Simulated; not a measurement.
In doubt: masses and optical values from hybrid runs of this build are listed as unsure (in some of the runs), which bears on the screening that GW takes from such a start; one-shot GW on d or f shells is unsure (in some of the runs), so the values of those runs are not to be relied on.

System: FeS2 (Pa-3).

```xyz
12
Lattice="5.4178 0.0000 0.0000 0.0000 5.4178 0.0000 0.0000 0.0000 5.4178" Properties=species:S:1:pos:R:3 pbc="T T T"
Fe    0.0000    0.0000    0.0000
Fe    2.7089    0.0000    2.7089
Fe    2.7089    2.7089    0.0000
Fe    0.0000    2.7089    2.7089
S     2.0849    2.0849    2.0849
S     0.6240    3.3329    4.7938
S     4.7938    0.6240    3.3329
S     3.3329    4.7938    0.6240
S     3.3329    3.3329    3.3329
S     4.7938    2.0849    0.6240
S     0.6240    4.7938    2.0849
S     2.0849    0.6240    4.7938
```

The cell and positions come from the Crystallography Open Database and are kept as given unless a step says otherwise. PAW set soft_2, made with PBE.

Gaps computed with an electronic-structure code without a self-energy: HSE06 2.21 eV, PBE0 2.95 eV and LDA 0.55 eV.

What gap should G0W0 on HSE06 give (4×4×4 mesh, 872 empty bands, screening to 180 eV, default PAW files)?

About 1.04 eV: on its mesh the run moves the gap from 2.21 eV by −1.17 eV. Among the scalar-relativistic levels given, LDA is nearest (−0.49 eV). Bands and cutoff are finite, so the gap is not at the basis limit. The miss can reach some tenths of an eV and take either sign; the mesh is an error of its own. The runs have no spin polarisation. For a closed low-spin shell that is the natural state; where a d or f shell is open it is a constraint, and the gap is then not the crystal's own. With d states at the gap, one-shot GW leans hard on its start.

Wall times in the study that this comes from, which may hold more runs than are used here (FeS2, 12 atoms, k-mesh 4×4×4, cutoff 420 eV), all on 1 × NVIDIA H100 80GB HBM3 (shared by up to 6 runs) with 3 threads of AMD EPYC 7R13 (Zen 3), shared host:

| run | level | empty bands | screening cutoff | frequencies | wall time |
| --- | --- | --- | --- | --- | --- |
| SCF and bands | HSE06 | – | – | – | 46 s |
| G0W0 | HSE06 | 872 | 180 eV | contour deformation | 3.7 min |
| SCF and bands | PBE0 | – | – | – | 37 s |
| SCF and bands | LDA | – | – | – | 7.1 s |

[Paths, hosts, dates, memory and timing lines, banners, echoed tables and standing remarks are left out of the program output.]

[Logs are printed without paths, hosts, clocks, repeated set-up lines and the standing remarks that a program may print on its own settings, such as how far it seeks lower states.]

[Runs of the session that timed out or met a known fault of the program may be left out.]

[Cells called generated may have been cut or substituted from an entry of the Crystallography Open Database or the Materials Project.]

[Hosts, paths, dates, database ids (printed as entryN), source tags and the programs' standing remarks are cut or masked in the printed files.]
